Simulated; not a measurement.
# V_I in MgI2 (P-3m1), charge 0, part 2 of 3

Aim: the structure, spin and electronic states of V_I in MgI2 (P-3m1) with charge 0. The model is a cell of 54 host atoms with 1 I taken out.

Plane-wave PAW DFT, PBEsol and PBEsol with spin-orbit coupling; relaxation and single points of a defect supercell.

So far: Set-up; Relaxing the atoms, PBEsol.

## (3) Levels and charges at this geometry

Level of this step: plane-wave PAW DFT, PBEsol; single point of a supercell; PAW set soft_1.

This run also reports how far each state near the gap is spread, and the spin density at the nuclei.

q0_M1.semi/input.yaml

```yaml
crystal:
  checkpoint: "../q0_M1.relax.run"
  host: checkpoint
basis:
  ecutwfc: 420
  xc_grid: 2
hamiltonian:
  xc: pbesol
  pseudopotentials: { kind: paw, paw: { folder: soft_1 }, xc_functional: pbe }
kpoints:
  mp_grid: { grid: [1, 1, 1], shift: [0.25, 0.25, 0.25] }
magnetization:
  spin_polarized: true
  initial_magnetization: 1
  spin_locking: { lock_magnetization: hard }
scf:
  occupations: { method: fixed }
  max_iter: 100
output:
  forces: true
  charged_corrections:
    epsilon: [4.46, 4.46, 3.81]
    static_epsilon: [8.67, 8.67, 4.48]
    defect_position: [0.555556, 0.444444, 0.381227]
  eigenvalues: true
  eigenstates: { localisation: true }
  populations: true
  efg: {}
  write_density: true
  write_potential: true
  volumetric_format: npy
checkpoint:
  read: "../q0_M1.relax.run"
  write: "../q0_M1.semi.run"
  compress: false
  write_wavefunctions: false
  write_every: 100000
```

On the command line:

```bash
$ dft run input.yaml --threads 5 --pin off --max-ram 65945MiB --backend cuda --events-out ev --progress --plain --runs-dir out
```

Numbers of over 12 decimals in the logs are rounded to 6 here.

Output:

```text
[...]
crystal.checkpoint: the structure is that of <dir>, a `relax` run, at its step 4: its result, under pbesol at a charge of 0 e; 53 atoms read, 0 with a starting moment; crystal.structure_sha256 for this input is
I: output.efg is read without spin–orbit coupling, which moves field gradients at and beside such atoms by some per cent and up to a factor of two; PAW files take it under magnetization.noncollinear and magnetization.spin_orbit
[...]
GPU FFT provider: cuFFT
GPU libraries: cuBLAS 13.8.2, cuFFT 12.4.0, cuSOLVER 12.3.4
Crystal: 53 atoms, lattice volume = 1867.872 Å³
Basis set: ecut = 420 eV, 36557 PW (Γ), exchange–correlation on 180×180×192 points (8 copies of the dense FFT grid, shifted against one another)
Bands: 466, of which v1, the nominal top of the filled ones, is band 388 counted from 1 (387 counted from 0)
Symmetry: 1 space group operations
[...]
k-points: 1
[...]
Stability of the state it starts from, as read at its close in the collinear treatment: not read negative (Ritz values of 1 − χ₀K, real part plus size of imaginary part, from 1.1 to 1.4, by its mixing steps under no symmetry); [...]
Starting moments: Σ|m| = 1 μB on 53 of 53 sites; this step starts from the density that it was given
[...]
GPU buffer pool allocated for 777600 grid points (all kernels)
[...]
SCF iter   1: F=—  HF=-294605.653202 eV  |F-HF|=—  |Δ(HF+E_count)|=         —  Δρ=3.34e-7 (↑3.34e-7 ↓3.28e-7)  dr2=2.33e-8  dr2_m=3.58e-11  M=1.000 μB ∫|m|=1.042 μB  β_m=0.30  ethr=9.47e-12  ⟨swp⟩=4.0  Hψ=2306  notcnv=0
[...]
SCF iter   2: F=-294605.653202 eV  HF=-294605.653202 eV  |F-HF|=6.11e-9  |Δ(HF+E_count)|=   2.97e-9  Δρ=2.50e-7 (↑2.50e-7 ↓2.43e-7)  dr2=1.16e-8  dr2_m=2.30e-11  M=1.000 μB ∫|m|=1.042 μB  ethr=3.00e-12  ⟨swp⟩=9.5  Hψ=4504  notcnv=0
SCF 1 converged in 2 iterations: F = -294605.653202 eV  dr2 = 1.16e-8
[...]
SCF converged after 2 iterations
[...]
Magnetization: 1.0000 μB (388.0000 up, 387.0000 down)
Absolute magnetization: 1.0352 μB (∫|ρ↑−ρ↓|, with the PAW one-centre terms)
[...]
Per-site moments (μB) at R_I (Å): [(0.000162403, 1.199226), (0.0001271, 1.199623), (0.010740, 1.199126), [... 50 left out ...]
Free energy (F): -294605.653202 eV
[...]
Internal energy: -294605.653202 eV  (E = F + TS)
E sigma→0 (E₀):  -294605.653202 eV
Fermi energy:    6.778234 (↑ 6.778234, ↓ 4.312696) eV
[...]
--- Forces (eV/Å), atoms counted from 1 ---
  atom   1  Mg    -0.00503185    -0.00189079    -0.00436705
  atom   2  I     -0.00016873     0.00390042    -0.00293037
  atom   3  I      0.00112154     0.00134422    -0.00219572
  [... 5 atoms left out ...]
  atom   9  I      0.00027270    -0.00382473     0.00272350
  [... 11 atoms left out ...]
  atom  21  I      0.00137487     0.00333637     0.00196666
  [... 5 atoms left out ...]
  atom  27  Mg    -0.00387406     0.00319649    -0.00433309
  atom  28  I      0.00031142    -0.00100221     0.00632954
  [... 3 atoms left out ...]
  atom  32  I     -0.00088224    -0.00176963    -0.00032278
  [... 11 atoms left out ...]
  atom  44  I     -0.00437785     0.00272930    -0.00130468
  atom  45  Mg     0.00281555    -0.00610846     0.00155863
  [... 4 atoms left out ...]
  atom  50  I      0.00203850    -0.00322460    -0.00098363
  atom  51  Mg    -0.00319538    -0.00349191     0.00212621
  [... 2 atoms left out ...]
  max |Σ_I F_I| component: 3.33e-5 eV/Å
--- PAW observables at the nuclei: V_zz in 10²¹ V/m², potentials from the cell's mean, atoms counted from 1 ---
  [... 4 lines on atoms farther from the defect left out ...]
  atom   3  I  V_zz =    -5.372609   η = 0.9854   by run symmetry: allowed
            electrostatic potential = -8886.672487 V   contact ρ = 1713247.316742 e/Å³   contact ρ_s (e/Å³): all electrons +0.111550, valence +0.110772
  [... 10 lines on atoms farther from the defect left out ...]
  atom   9  I  V_zz =    -7.649203   η = 0.7366   by run symmetry: allowed
[...]
atom  21  I  V_zz =    -7.739151   η = 0.7903   by run symmetry: allowed
[...]
atom  27  Mg V_zz =    +0.663498   η = 0.0439   by run symmetry: allowed
[...]
atom  28  I  V_zz =    -4.972768   η = 0.2469   by run symmetry: allowed
[...]
atom  32  I  V_zz =    -7.659970   η = 0.7575   by run symmetry: allowed
[...]
atom  44  I  V_zz =    -7.541418   η = 0.8107   by run symmetry: allowed
[...]
atom  45  Mg V_zz =    +0.590985   η = 0.2710   by run symmetry: allowed
[...]
atom  50  I  V_zz =    +5.467951   η = 0.9582   by run symmetry: allowed
[...]
atom  51  Mg V_zz =    +0.634442   η = 0.0458   by run symmetry: allowed
[...]
--- Band table (eV) ---
[...]
--- Löwdin populations: 53 sites ---
  site symbol       q [e]    m [muB]
     0     Mg      8.6546     0.0000
     1      I     17.5568     0.0001
     2      I     17.5605     0.0124
  [... 5 atoms left out ...]
     8      I     17.5546     0.0071
  [... 11 atoms left out ...]
    20      I     17.5574     0.0111
  [... 5 atoms left out ...]
    26     Mg      8.7435     0.1294
    27      I     17.5455     0.0361
  [... 3 atoms left out ...]
    31      I     17.5547     0.0077
  [... 11 atoms left out ...]
    43      I     17.5571     0.0113
    44     Mg      8.7817     0.1733
  [... 4 atoms left out ...]
    49      I     17.5606     0.0131
    50     Mg      8.7505     0.1384
  [... 2 atoms left out ...]
  spilling = 0.005678 (of n_electrons = 775.000000)
```

Wall time 12 s (1 × NVIDIA H100 80GB HBM3 with 5 threads of AMD EPYC 7R13 (Zen 3), shared host); peak memory 2.3 GiB; 45 s of CPU time.

From eigenstates.tsv, first k-point; energies on the run's zero. The participation number counts the atoms that a state is spread over, of 53; bands count from 0.

| spin | band | energy (eV) | occupation | participation | largest share on | share |
| --- | --- | --- | --- | --- | --- | --- |
| down | 381 | 4.146 | 1.00 | 33.8 | I37 | 0.04 |
| down | 382 | 4.199 | 1.00 | 35.7 | I29 | 0.05 |
| down | 383 | 4.222 | 1.00 | 34.0 | I40 | 0.06 |
| down | 384 | 4.243 | 1.00 | 34.7 | I31 | 0.05 |
| down | 385 | 4.272 | 1.00 | 30.3 | I40 | 0.07 |
| down | 386 | 4.313 | 1.00 | 36.8 | I37 | 0.04 |
| down | 387 | 7.641 | 0.00 | 8.8 | Mg45 | 0.21 |
| down | 388 | 8.206 | 0.00 | 36.4 | Mg27 | 0.08 |
| down | 389 | 8.258 | 0.00 | 28.5 | Mg30 | 0.07 |
| down | 390 | 8.283 | 0.00 | 37.0 | Mg51 | 0.07 |
| down | 391 | 8.370 | 0.00 | 25.0 | Mg10 | 0.10 |
| up | 382 | 4.195 | 1.00 | 35.6 | I29 | 0.05 |
| up | 383 | 4.218 | 1.00 | 33.7 | I40 | 0.06 |
| up | 384 | 4.240 | 1.00 | 34.5 | I31 | 0.05 |
| up | 385 | 4.269 | 1.00 | 30.2 | I40 | 0.07 |
| up | 386 | 4.311 | 1.00 | 35.8 | I37 | 0.04 |
| up | 387 | 6.778 | 1.00 | 6.9 | Mg45 | 0.23 |
| up | 388 | 8.041 | 0.00 | 11.4 | Mg27 | 0.19 |
| up | 389 | 8.235 | 0.00 | 34.9 | Mg36 | 0.06 |
| up | 390 | 8.254 | 0.00 | 29.0 | Mg1 | 0.07 |
| up | 391 | 8.321 | 0.00 | 30.6 | Mg45 | 0.08 |
| up | 392 | 8.343 | 0.00 | 29.4 | Mg10 | 0.07 |

Under PBEsol at one point at (¼, ¼, ¼), the highest filled state is spin up, spread over 7 of 53 atoms, and the lowest empty one, 0.86 eV above it, is spin down, spread over 9 of 53 atoms.

Valence electrons by atom (Löwdin), nearest atoms first, with the excess over far atoms of the same element, which can also hold differences between inequivalent host sites (the log counts sites from 0):

| atom | distance from the centre (Å) | electrons | excess |
| --- | --- | --- | --- |
| Mg45 | 2.81 | 8.782 | 0.127 |
| Mg51 | 2.86 | 8.751 | 0.096 |
| Mg27 | 2.88 | 8.743 | 0.089 |
| I32 | 4.05 | 17.555 | -0.001 |
| I9 | 4.06 | 17.555 | -0.001 |
| I21 | 4.07 | 17.557 | 0.001 |
| I44 | 4.07 | 17.557 | 0.001 |
| I50 | 4.08 | 17.561 | 0.005 |

The largest moments in the atoms' spheres: Mg45 0.07, Mg51 0.06, Mg27 0.05, I46 0.03, I23 0.03, I28 0.03 μB.

Isotropic hyperfine couplings from the contact spin densities (Fermi contact term with core polarisation, no dipolar part), the largest:

| atom | isotope | distance from the centre (Å) | contact spin density (e/Å³) | A (MHz) |
| --- | --- | --- | --- | --- |
| I46 | 127I | 4.18 | 0.829 | 110.6 |
| I28 | 127I | 4.15 | 0.808 | 107.9 |
| I23 | 127I | 4.17 | 0.807 | 107.7 |
| Mg45 | 25Mg | 2.81 | 1.36 | -55.1 |
| I21 | 127I | 4.07 | 0.346 | 46.2 |
| I44 | 127I | 4.07 | 0.342 | 45.6 |
| I32 | 127I | 4.05 | 0.308 | 41.2 |
| Mg51 | 25Mg | 2.86 | 0.988 | -40.1 |
| I9 | 127I | 4.06 | 0.297 | 39.7 |
| Mg27 | 25Mg | 2.88 | 0.896 | -36.4 |

Spin density in the ab plane at fractional z = 0.381, through the centre, with atoms of I within 0.45 Å of it.

Ten even steps from '0' (-0.05 × 1e-2 e/Å³) to '9' (1.60 × 1e-2 e/Å³), each cell a mean:
```
00000100000000000111100000000000000
00000000000000000000100000000000000
10000000000000000011100000000000011
10000000000000000111000000000000123
10000000000000000111001100001101222
00000000000000000000111000012221110
00000000000000000001100000012210000
00000000000000000000001110000100000
00000000000000000001233321000000000
00000000000000000123456542100000000
00000000000000001245777643100000000
11000010000000123568888653200000001
11001111000001245789998753100000112
11011100110012467899998753100210111
00000000100024578899998641001200000
00000001000124566777775310001100000
00000000000123344455442100000000000
00000000000001122222110000000000000
00000000110000000000000000000000000
00000001221100000000122100000000000
00000000221000000001100000000000000
00000012100000000001000000000000000
00001222100000000011100000000000000
00001221000000000122110000000000000
```
Columns run along a (12.4 Å), rows up along b (12.4 Å). Atoms in or near the plane, at fractional coordinates: I at (0.23, 0.12), I at (0.23, 0.44), I at (0.22, 0.78), I at (0.55, 0.12), I at (0.56, 0.77), I at (0.89, 0.11), I at (0.88, 0.44), I at (0.88, 0.77).

Valence density in the ab plane at fractional z = 0.381, through the centre, with atoms of I within 0.45 Å of it. It is the smooth field of the valence electrons, not physical close to the nuclei.

Values in e/Å³, 13 rows by 16 columns, each cell a mean:
```
 0  0  0  0  0  0  0  0  0  0  0  0  0  0  0  0
 0  0  0  0  1  0  0  0  0  1  0  0  0  0  1  0
 0  0  1  8  5  0  0  0  5  8  1  0  0  3  9  2
 0  0  2  5  1  0  0  1  5  3  0  0  0  4  4  0
 0  0  0  0  0  0  0  0  0  0  0  0  0  0  0  0
 0  0  0  0  0  0  0  0  0  0  0  0  0  0  0  0
 0  0  0  4  4  0  0  0  0  0  0  0  0  1  6  2
 0  0  1  8  3  0  0  0  0  0  0  0  0  5  7  1
 0  0  0  0  0  0  0  0  0  0  0  0  0  0  0  0
 0  0  0  0  0  0  0  0  0  0  0  0  0  0  0  0
 0  0  0  2  2  0  0  0  1  3  1  0  0  0  2  1
 0  0  1 10  5  0  0  1  8  7  1  0  0  4 10  2
 0  0  1  1  0  0  0  0  1  0  0  0  0  1  1  0
```
Columns run along a (12.4 Å), rows up along b (12.4 Å). Atoms in or near the plane, at fractional coordinates: I at (0.23, 0.12), I at (0.23, 0.44), I at (0.22, 0.78), I at (0.55, 0.12), I at (0.56, 0.77), I at (0.89, 0.11), I at (0.88, 0.44), I at (0.88, 0.77).

Electrostatic potential energy in the ab plane at fractional z = 0.381, through the centre, with atoms of I within 0.45 Å of it. With pseudopotentials it is smooth inside the atoms' cores, unlike the true potential.

Values in eV, 13 rows by 16 columns, each cell a mean:
```
  9   9   9   9   9   9   9   9   9   9   8   9   9   9   9   8
  8  10   9  -1  -9   4  10  10   5  -6   1   9  10   7  -4  -3
  8   9  -8 -13 -24   1   9   3 -18 -18 -11   9   7 -17 -13 -21
  9   6 -21 -20  -7   8   8 -10 -23 -15   5   9  -1 -26 -17   1
  9   8   5   7   9   9   9   6   4   8   9   9   7   4   7   9
  8  10  10   7   3   6  10  10  10  10  10  10  10   9   4   3
  7  10   2 -17 -25  -3   9  10  10  10  10  10   8 -10 -19 -21
  9   7 -19 -14 -17   6   9  10  10  10  10   9   0 -25 -16  -5
  8   8  -2  -4   7   9   9  10  10   9   9   9   5  -5   3   8
  9  10  10   9   7   8  10  10  10   7   7   9  10  10   8   7
  7  10   6 -13 -22  -1   9   8  -8 -21  -8   9  10   1 -17 -16
  8   8 -16  -9 -20   3   9  -6 -16 -16  -3   9   4 -22  -8 -16
  8   7 -10 -14   2   8   8  -4 -16  -2   8   8   2 -18 -10   6
```
Columns run along a (12.4 Å; values clipped at the 3rd and 97th percentile), rows up along b (12.4 Å). Atoms in or near the plane, at fractional coordinates: I at (0.23, 0.12), I at (0.23, 0.44), I at (0.22, 0.78), I at (0.55, 0.12), I at (0.56, 0.77), I at (0.89, 0.11), I at (0.88, 0.44), I at (0.88, 0.77).

(Continued in part 3 of 3.)

[Logs are printed without paths, hosts, clocks, repeated set-up lines and the standing remarks that a program may print on its own settings, such as how far it seeks lower states.]

[Hosts, paths, dates, database ids (printed as entryN), source tags and the programs' standing remarks are cut or masked in the printed files.]

[A defect's name tells the site on which it was built; relaxed atoms can leave that site.]

[For some hosts the program warned that the k-mesh of the response run may be too coarse for force constants and the static dielectric constant; such warnings are not shown here.]
